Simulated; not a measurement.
# CmPt2: valence-band photoemission, part 2 of 3

Aim: the valence spectrum of CmPt2 from He I to hard X-rays, and which orbitals make each feature.

DFT, PBE, plane-wave PAW, default files, scalar-relativistic (the session's first sound run).

So far, magnetization (μB): step 2 (the base run) 13.9.

In doubt: an open 5f shell, unless half filled, can sit in one of many states, so energies may not be the lowest and differences between runs may mislead.

### Step 3. With spin–orbit coupling

This step: DFT, PBE, plane-wave PAW, default files, with spin-orbit coupling.

Spin–orbit coupling splits and shifts levels of heavy atoms, so the bands are solved again with spinors.

input.yaml reads:

```yaml
crystal:
  lattice:
    - [0.0, 3.8125, 3.8125]
    - [3.8125, 0.0, 3.8125]
    - [3.8125, 3.8125, 0.0]
  atoms:
    - { symbol: Cm, position: [0.75, 0.75, 0.75], spin: 7.0, spin_axis: [0, 0, 1] }
    - { symbol: Cm, position: [0.5, 0.5, 0.5], spin: 7.0, spin_axis: [0, 0, 1] }
    - { symbol: Pt, position: [0.125, 0.625, 0.125] }
    - { symbol: Pt, position: [0.125, 0.125, 0.625] }
    - { symbol: Pt, position: [0.625, 0.125, 0.125] }
    - { symbol: Pt, position: [0.125, 0.125, 0.125] }
magnetization:
  noncollinear: true
  spin_orbit: true
kpoints:
  mp_grid: { grid: [8, 8, 8] }
  band_path:
    path:
      - [[0.0, 0.0, 0.0], [0.5, 0.0, 0.5], [0.625, 0.25, 0.625]]
      - [[0.375, 0.375, 0.75], [0.0, 0.0, 0.0], [0.5, 0.5, 0.5], [0.5, 0.25, 0.75], [0.5, 0.0, 0.5]]
    npoints: 15
scf:
  occupations: { method: fermi_dirac, width: 0.05 }
  n_extra_bands: 32
hamiltonian:
  xc: pbe
  pseudopotentials: { kind: paw_fr }
output:
  forces: true
  stress: true
  dos:
    projected: true
    de: 0.05
    e_range: [-28, 12]
    nscf_kmesh: { grid: [14, 14, 14] }
    method: { smearing: { sigma: 0.08, scheme: gaussian } }
  fatbands: true
```

The run is started by

```sh
$ dft run input.yaml --threads 4 --pin off --max-ram 12288MiB --backend cpu --events-out ev --progress --plain --runs-dir out
```

Elapsed: 4.7 min, on 4 threads of Intel Xeon Platinum 8559C (Emerald Rapids), shared host; peak memory 3.8 GiB; 19 min of CPU time.

This step gave:

```
free energy                                    : -82849.9295 eV
energy at zero smearing                        : -82849.9180 eV
smearing term TS                               : 0.02314 eV
Fermi energy                                   : 21.56 eV
magnetization                                  : 13.26 μB
absolute magnetization                         : 13.33 μB
symmetry operations                            : 8
pressure                                       : 7.021 GPa
share of occupied states in no projected shell : 0.0095 of the occupied states in the window
DOS at the Fermi level                         : 2.377 states/eV/cell
```

The electronic bands at the labelled points (eV, zero at the Fermi level; # counts the bands kept):

```
          point    #57    #58    #59    #60    #61    #62   #63   #64
              Γ  -0.15  -0.01   0.18   0.22   0.24   0.25  0.34  0.42
0.47 of the way  -0.98  -0.82  -0.69  -0.53  -0.09   0.13  0.64  0.73
              X  -1.45  -1.45  -0.19  -0.19  -0.09  -0.09  0.66  0.66
0.47 of the way  -1.46  -1.42  -0.21  -0.14  -0.05   0.00  0.65  0.67
              U  -1.27  -1.22  -0.35  -0.29   0.21   0.33  0.66  0.70
      jump to K  -1.26  -1.23  -0.35  -0.28   0.24   0.35  0.64  0.66
0.53 of the way  -0.89  -0.83  -0.41  -0.37   0.20   0.44  0.65  0.67
              Γ  -0.15  -0.01   0.18   0.22   0.24   0.25  0.34  0.42
0.47 of the way  -0.41  -0.36   0.00   0.06   0.13   0.17  0.49  0.51
              L  -0.36   0.08   0.22   0.45   0.47   0.48  0.56  0.70
0.47 of the way  -0.66  -0.57  -0.35  -0.14   0.28   0.60  0.65  0.73
              W  -1.16  -1.16  -0.09  -0.09  -0.07  -0.07  0.66  0.66
0.53 of the way  -1.40  -1.40  -0.12  -0.12  -0.04  -0.04  0.66  0.66
              X  -1.45  -1.45  -0.19  -0.19  -0.09  -0.09  0.66  0.66
```

Of the projections kept (Cm s, Cm d, Cm f, Pt s, Pt d, not projected), the largest for each band there; the rest of the weight can lie on other orbitals:

```
point                 #57        #58        #59        #60        #61        #62        #63        #64
    Γ  not projected 0.53  Cm d 0.81  Cm d 0.77  Cm f 0.42  Pt d 0.96  Pt d 0.99  Cm d 0.73  Cm d 0.60
    X           Pt d 0.83  Pt d 0.83  Pt d 0.36  Pt d 0.36  Cm d 0.31  Cm d 0.31  Cm f 0.90  Cm f 0.90
    U           Pt d 0.92  Pt d 0.90  Pt d 0.70  Pt d 0.62  Cm f 0.40  Cm d 0.29  Cm f 0.89  Cm f 0.90
    K           Pt d 0.90  Pt d 0.90  Pt d 0.71  Pt d 0.63  Cm f 0.40  Cm d 0.30  Cm f 0.84  Cm f 0.87
    Γ  not projected 0.53  Cm d 0.81  Cm d 0.77  Cm f 0.42  Pt d 0.96  Pt d 0.99  Cm d 0.73  Cm d 0.60
    L           Cm f 0.40  Cm f 0.53  Cm f 0.53  Pt d 0.97  Cm d 0.56  Pt d 0.99  Cm d 0.68  Cm s 0.26
```

The DOS has structure finer than the step of the table below, so its rows give means over 1 eV, whole bins alone (the curve runs from -21.1 to 4.62 eV). Peaks (eV: height): total -3.1: 15.7, -2.4: 17.2, 0.7: 16.6, 1.1: 14.0; Pt 5d -5.2: 10.0, -3.3: 6.56, -2.3: 7.21, -0.4: 3.34; Cm 5f -3.1: 8.77, -2.5: 9.20, 0.7: 13.2, 1.1: 9.74; Cm 6d 0.2: 1.22, 2.0: 3.15, 2.7: 3.02, 4.4: 1.44; Pt 6s -7.7: 0.695, -6.2: 0.976, -3.9: 0.539, 2.7: 0.536.

* holds the states left over by the projection beside any projected weight of its own, shared among the starred shells. Table of DOS by E, zero at the Fermi level; means over each step; 7 of 9 lines; values in states/eV/cell:

```
E (eV)    total   Pt 5d    Cm 5f    Cm 6d   Pt 6s    Cm 7s   Pt 6p*
   -20  0.00406  1.1e-4        0   1.0e-4  8.1e-6   4.8e-6   5.3e-7
   -19     2.00  0.0225  0.00117   0.0331  0.0339   0.0126   7.9e-4
   -18     2.89  0.0407  0.00177   0.0512  0.0437   0.0193  0.00120
   -17     2.11  0.0300  0.00144   0.0373  0.0343   0.0211   9.6e-4
   -16    0.989  0.0117   5.5e-4   0.0235  0.0146  0.00496   5.3e-4
   -15        0       0        0        0       0        0        0
   -14        0       0        0        0       0        0        0
   -13        0       0        0        0       0        0        0
   -12        0       0        0        0       0        0        0
   -11        0       0        0        0       0        0        0
   -10   3.6e-5       0        0        0  2.1e-5   9.2e-6        0
    -9    0.221  0.0464   3.4e-4  0.00195   0.127   0.0417   8.8e-4
    -8    0.925   0.319  0.00107   0.0438   0.463   0.0679  0.00762
    -7     1.30   0.630  0.00327    0.137   0.446   0.0503   0.0111
    -6     5.92    4.15   0.0698    0.597   0.720    0.317   0.0297
    -5     9.47    7.89    0.186    0.605   0.385    0.250   0.0465
    -4     8.28    5.96    0.698    0.816   0.479    0.141   0.0792
    -3     14.1    5.70     6.91    0.790   0.354    0.137    0.114
    -2     13.1    6.31     5.78    0.586   0.204   0.0662   0.0879
    -1     4.61    3.16    0.541    0.531   0.105    0.114    0.109
     0     3.80    1.45    0.721    0.845   0.112    0.407    0.170
     1     12.2    1.35     8.53     1.78   0.108    0.128    0.158
     2     8.43    1.29     3.81     2.57   0.342   0.0747    0.205
     3     3.58   0.597    0.399     1.89   0.298   0.0561    0.208
     4     1.77   0.205   0.0898    0.979   0.103   0.0771    0.211
```

The two runs compared:

```
                               quantity  this run  base run  difference
DOS at the Fermi level (states/eV/cell)    2.3775    2.3837    -0.00620
```

### Step 4. Antiparallel moments

This step: DFT, PBE, plane-wave PAW, default files, scalar-relativistic.

The spectrum can hang on the magnetic order, so an antiparallel start is tried.

input.yaml reads:

```yaml
crystal:
  lattice:
    - [0.0, 3.8125, 3.8125]
    - [3.8125, 0.0, 3.8125]
    - [3.8125, 3.8125, 0.0]
  atoms:
    - { symbol: Cm, position: [0.75, 0.75, 0.75], spin: 7.0 }
    - { symbol: Cm, position: [0.5, 0.5, 0.5], spin: -7.0 }
    - { symbol: Pt, position: [0.125, 0.625, 0.125] }
    - { symbol: Pt, position: [0.125, 0.125, 0.625] }
    - { symbol: Pt, position: [0.625, 0.125, 0.125] }
    - { symbol: Pt, position: [0.125, 0.125, 0.125] }
magnetization:
  spin_polarized: true
kpoints:
  mp_grid: { grid: [8, 8, 8] }
  band_path:
    path:
      - [[0.0, 0.0, 0.0], [0.5, 0.0, 0.5], [0.625, 0.25, 0.625]]
      - [[0.375, 0.375, 0.75], [0.0, 0.0, 0.0], [0.5, 0.5, 0.5], [0.5, 0.25, 0.75], [0.5, 0.0, 0.5]]
    npoints: 15
scf:
  occupations: { method: fermi_dirac, width: 0.05 }
  n_extra_bands: 16
hamiltonian:
  xc: pbe
  pseudopotentials: { kind: paw }
output:
  forces: true
  stress: true
  dos:
    projected: true
    de: 0.05
    e_range: [-28, 12]
    nscf_kmesh: { grid: [14, 14, 14] }
  fatbands: true
```

It took 38 s on 4 threads; peak memory 1.1 GiB; 2.5 min of CPU time.

Numbers from this step:

| Item | Value |
| --- | --- |
| free energy | -82486.6955 eV |
| energy at zero smearing | -82486.6855 eV |
| smearing term TS | 0.01993 eV |
| Fermi energy | 21.48 eV |
| absolute magnetization | 13.67 μB |
| site moments | 6.654, -6.654, 3.10e-6, 3.10e-6, 3.10e-6, 3.10e-6 μB |
| symmetry operations | 24 |
| pressure | 8.128 GPa |
| share of occupied states in no projected shell | 0.008 of the occupied states in the window |
| DOS at the Fermi level | 2.184 states/eV/cell |

The electronic bands at the labelled points (eV, zero at the Fermi level; # counts the bands kept):

```
          point  up #28  up #29  up #30  up #31  down #28  down #29  down #30  down #31
              Γ    0.09    0.09    0.09    0.10      0.09      0.09      0.09      0.10
0.47 of the way   -1.06   -1.05   -0.75    0.17     -1.06     -1.05     -0.75      0.17
              X   -1.74   -1.74   -0.30   -0.17     -1.74     -1.74     -0.30     -0.17
0.47 of the way   -1.71   -1.53   -0.27   -0.10     -1.71     -1.53     -0.27     -0.10
              U   -1.58   -1.21   -0.38    0.24     -1.58     -1.21     -0.38      0.24
      jump to K   -1.58   -1.21   -0.38    0.24     -1.58     -1.21     -0.38      0.24
0.53 of the way   -1.01   -0.80   -0.35    0.30     -1.01     -0.80     -0.35      0.30
              Γ    0.09    0.09    0.09    0.10      0.09      0.09      0.09      0.10
0.47 of the way   -1.26   -0.19    0.11    0.11     -1.26     -0.19      0.11      0.11
              L   -1.55    0.03    0.41    0.41     -1.55      0.03      0.41      0.41
0.47 of the way   -1.54   -0.55   -0.25    0.49     -1.54     -0.55     -0.25      0.49
              W   -1.30   -1.19   -0.13   -0.12     -1.30     -1.19     -0.13     -0.12
0.53 of the way   -1.53   -1.49   -0.18   -0.13     -1.53     -1.49     -0.18     -0.13
              X   -1.74   -1.74   -0.30   -0.17     -1.74     -1.74     -0.30     -0.17
```

Of the projections kept (Cm s, Cm d, Cm f, Pt s, Pt d, not projected), the largest for each band there; the rest of the weight can lie on other orbitals:

```
point     up #28     up #29     up #30              up #31   down #28   down #29   down #30            down #31
    Γ  Cm d 0.77  Cm d 0.77  Cm d 0.77  not projected 0.41  Cm d 0.77  Cm d 0.77  Cm d 0.77  not projected 0.41
    X  Pt d 0.87  Pt d 0.97  Cm d 0.39           Cm d 0.30  Pt d 0.87  Pt d 0.97  Cm d 0.39           Cm d 0.30
    U  Pt d 0.95  Pt d 0.95  Pt d 0.63           Cm f 0.28  Pt d 0.95  Pt d 0.95  Pt d 0.63           Cm f 0.28
    K  Pt d 0.95  Pt d 0.95  Pt d 0.63           Cm f 0.28  Pt d 0.95  Pt d 0.95  Pt d 0.63           Cm f 0.28
    Γ  Cm d 0.77  Cm d 0.77  Cm d 0.77  not projected 0.41  Cm d 0.77  Cm d 0.77  Cm d 0.77  not projected 0.41
    L  Pt d 0.96  Cm f 0.44  Cm f 0.44           Cm f 0.44  Pt d 0.96  Cm f 0.44  Cm f 0.44           Cm f 0.44
```

Side by side:

```
                               quantity  this run  base run  difference
DOS at the Fermi level (states/eV/cell)    2.1844    2.3837      -0.199
```

Of the bands kept, 8 cross the Fermi level on this path, both spins counted.

### Step 5. With a Hubbard U

This step: DFT, PBE+U, plane-wave PAW, default files, scalar-relativistic.

Semilocal functionals spread d and f electrons too much; a Hubbard U localises them.

input.yaml: that of step 4 with these lines changed.

```diff
@@ -7,3 +7,3 @@
     - { symbol: Cm, position: [0.75, 0.75, 0.75], spin: 7.0 }
-    - { symbol: Cm, position: [0.5, 0.5, 0.5], spin: -7.0 }
+    - { symbol: Cm, position: [0.5, 0.5, 0.5], spin: 7.0 }
     - { symbol: Pt, position: [0.125, 0.625, 0.125] }
@@ -27,2 +27,3 @@
   pseudopotentials: { kind: paw }
+  hubbard: [{ species: Cm, l: f, u_eff: 6 }]
 output:
```

It took 23 s on 4 threads; peak memory 1.4 GiB; 85 s of CPU time.

Numbers from this step:

- free energy: -82485.6345 eV
- energy at zero smearing: -82485.6217 eV
- smearing term TS: 0.02563 eV
- Fermi energy: 21.61 eV
- magnetization: 14.23 μB
- absolute magnetization: 14.73 μB
- site moments: 6.973, 6.973, -0.05881, -0.05881, -0.05881, -0.05881 μB
- symmetry operations: 48
- pressure: 11.57 GPa
- share of occupied states in no projected shell: 0.0079 of the occupied states in the window
- DOS at the Fermi level: 2.393 states/eV/cell

Electronic bands along the path, in eV, zero at the Fermi level; # counts the bands kept:

```
          point  up #35  up #36  up #37  up #38  down #21  down #22  down #23  down #24
              Γ   -0.34   -0.34   -0.34    0.57      0.24      0.24      0.24      0.40
0.47 of the way   -1.06   -1.06   -1.03   -0.28     -1.09     -1.08     -0.65      0.38
              X   -1.76   -1.76   -0.45   -0.45     -1.78     -1.78     -0.05     -0.05
0.47 of the way   -1.70   -1.51   -0.42   -0.31     -1.74     -1.56     -0.11      0.10
              U   -1.55   -1.18   -0.44    0.13     -1.63     -1.24     -0.33      0.53
      jump to K   -1.55   -1.18   -0.44    0.13     -1.63     -1.24     -0.33      0.53
0.53 of the way   -1.10   -1.06   -0.42    0.37     -1.01     -0.77     -0.33      0.66
              Γ   -0.34   -0.34   -0.34    0.57      0.24      0.24      0.24      0.40
0.47 of the way   -1.37   -0.40    0.00    0.00     -1.25     -0.07      0.35      0.35
              L   -1.52    0.32    0.32    0.54     -1.60      0.30      0.52      0.82
0.47 of the way   -1.51   -0.54   -0.18    0.60     -1.58     -0.56     -0.20      0.85
              W   -1.20   -1.20   -0.21   -0.21     -1.29     -1.29     -0.04     -0.04
0.53 of the way   -1.49   -1.49   -0.31   -0.31     -1.55     -1.55      0.00      0.00
              X   -1.76   -1.76   -0.45   -0.45     -1.78     -1.78     -0.05     -0.05
```

Of the projections kept (Cm s, Cm d, Cm f, Pt s, Pt d, not projected), the largest for each band there; the rest of the weight can lie on other orbitals:

```
point     up #35     up #36     up #37     up #38   down #21   down #22   down #23            down #24
    Γ  Cm d 0.83  Cm d 0.83  Cm d 0.83  Pt d 1.00  Cm d 0.78  Cm d 0.78  Cm d 0.78  not projected 0.68
    X  Pt d 0.97  Pt d 0.97  Cm d 0.38  Cm d 0.38  Pt d 0.98  Pt d 0.98  Cm d 0.38           Cm d 0.38
    U  Pt d 0.99  Pt d 0.97  Pt d 0.70  Cm d 0.33  Pt d 0.99  Pt d 0.97  Pt d 0.64           Cm s 0.35
    K  Pt d 0.99  Pt d 0.97  Pt d 0.70  Cm d 0.33  Pt d 0.99  Pt d 0.97  Pt d 0.64           Cm s 0.35
    Γ  Cm d 0.83  Cm d 0.83  Cm d 0.83  Pt d 1.00  Cm d 0.78  Cm d 0.78  Cm d 0.78  not projected 0.68
    L  Pt d 0.99  Cm d 0.82  Cm d 0.82  Cm s 0.46  Pt d 0.99  Cm s 0.45  Pt d 1.00           Cm d 0.70
```

This run's widths, added to any smearing of the DOS itself: Gaussian 0.15 eV, Lorentzian 0.05 eV. Intensity against binding energy, zero at the Fermi level; values in % of the maximum within 13 eV:

```
binding energy (eV)  21.2 eV   60 eV  1486.7 eV  2984.3 eV  5950 eV
                 -1    0.234  0.0569     0.0534     0.0781    0.119
                  0     7.93    1.42       1.38       2.15     3.49
                  1     18.3    3.76       3.48       5.39     8.54
                  2     80.1    18.1       16.4       25.2     39.3
                  3     53.6    11.6       10.7       16.4     25.9
                  4     55.0    12.1       11.2       17.1     26.8
                  5     64.4    15.3       14.1       21.1     32.5
                  6     25.5    10.1       9.88       12.5     17.2
                  7     8.75    9.30       9.29       10.1     11.5
                  8     2.10   0.665      0.699      0.997     1.63
                  9    0.418   0.164      0.180      0.250    0.415
                 10   0.0837  0.0542     0.0535     0.0627   0.0801
                 11   0.0567  0.0345     0.0339     0.0406   0.0538
                 12        -  0.0244     0.0240     0.0296   0.0411
                 13        -  0.0186     0.0184     0.0235   0.0348
                 14        -  0.0151     0.0151     0.0202   0.0325
                 15        -  0.0132     0.0134     0.0192   0.0343
                 16        -  0.0129     0.0134     0.0210   0.0425
                 17        -  0.0153     0.0166     0.0293   0.0674
                 18        -  0.0309     0.0354     0.0708    0.181
                 19        -    5.78       6.84       14.8     39.9
                 20        -    4.25       5.04       10.8     29.2
                 21        -  0.0577     0.0675      0.142    0.378
                 22        -    3.58       4.24       9.16     24.8
                 23        -   0.139      0.164      0.350    0.942
                 24        -  0.0179     0.0207     0.0421    0.109
```

Spectra as before, but with a recipe of its own (widths, and in some runs the light), which changes peak heights and what is resolved: Gaussian 0.15 eV, Lorentzian 0.05 eV plus 0 times the binding energy, unpolarised light, analyser at 45°, Fermi edge at 77 K; some photon energies differ too.

Side by side:

```
                               quantity  this run  base run  difference
DOS at the Fermi level (states/eV/cell)    2.3929    2.3837     0.00920
```

(Part 2 of 3 ends here.)

[Logs are printed without paths, hosts, clocks, repeated set-up lines and the standing remarks that a program may print on its own settings, such as how far it seeks lower states.]

[Hosts, paths, dates, database ids (printed as entryN), source tags and the programs' standing remarks are cut or masked in the printed files.]

[Maps of the electrostatic potential energy from the program leave out the sawtooth potential of an applied field or a dipole correction, so their vacuum need not be flat; work functions include it.]

[Peak lists hold at most the 14 tallest peaks of each spectrum; further lines can be left out.]
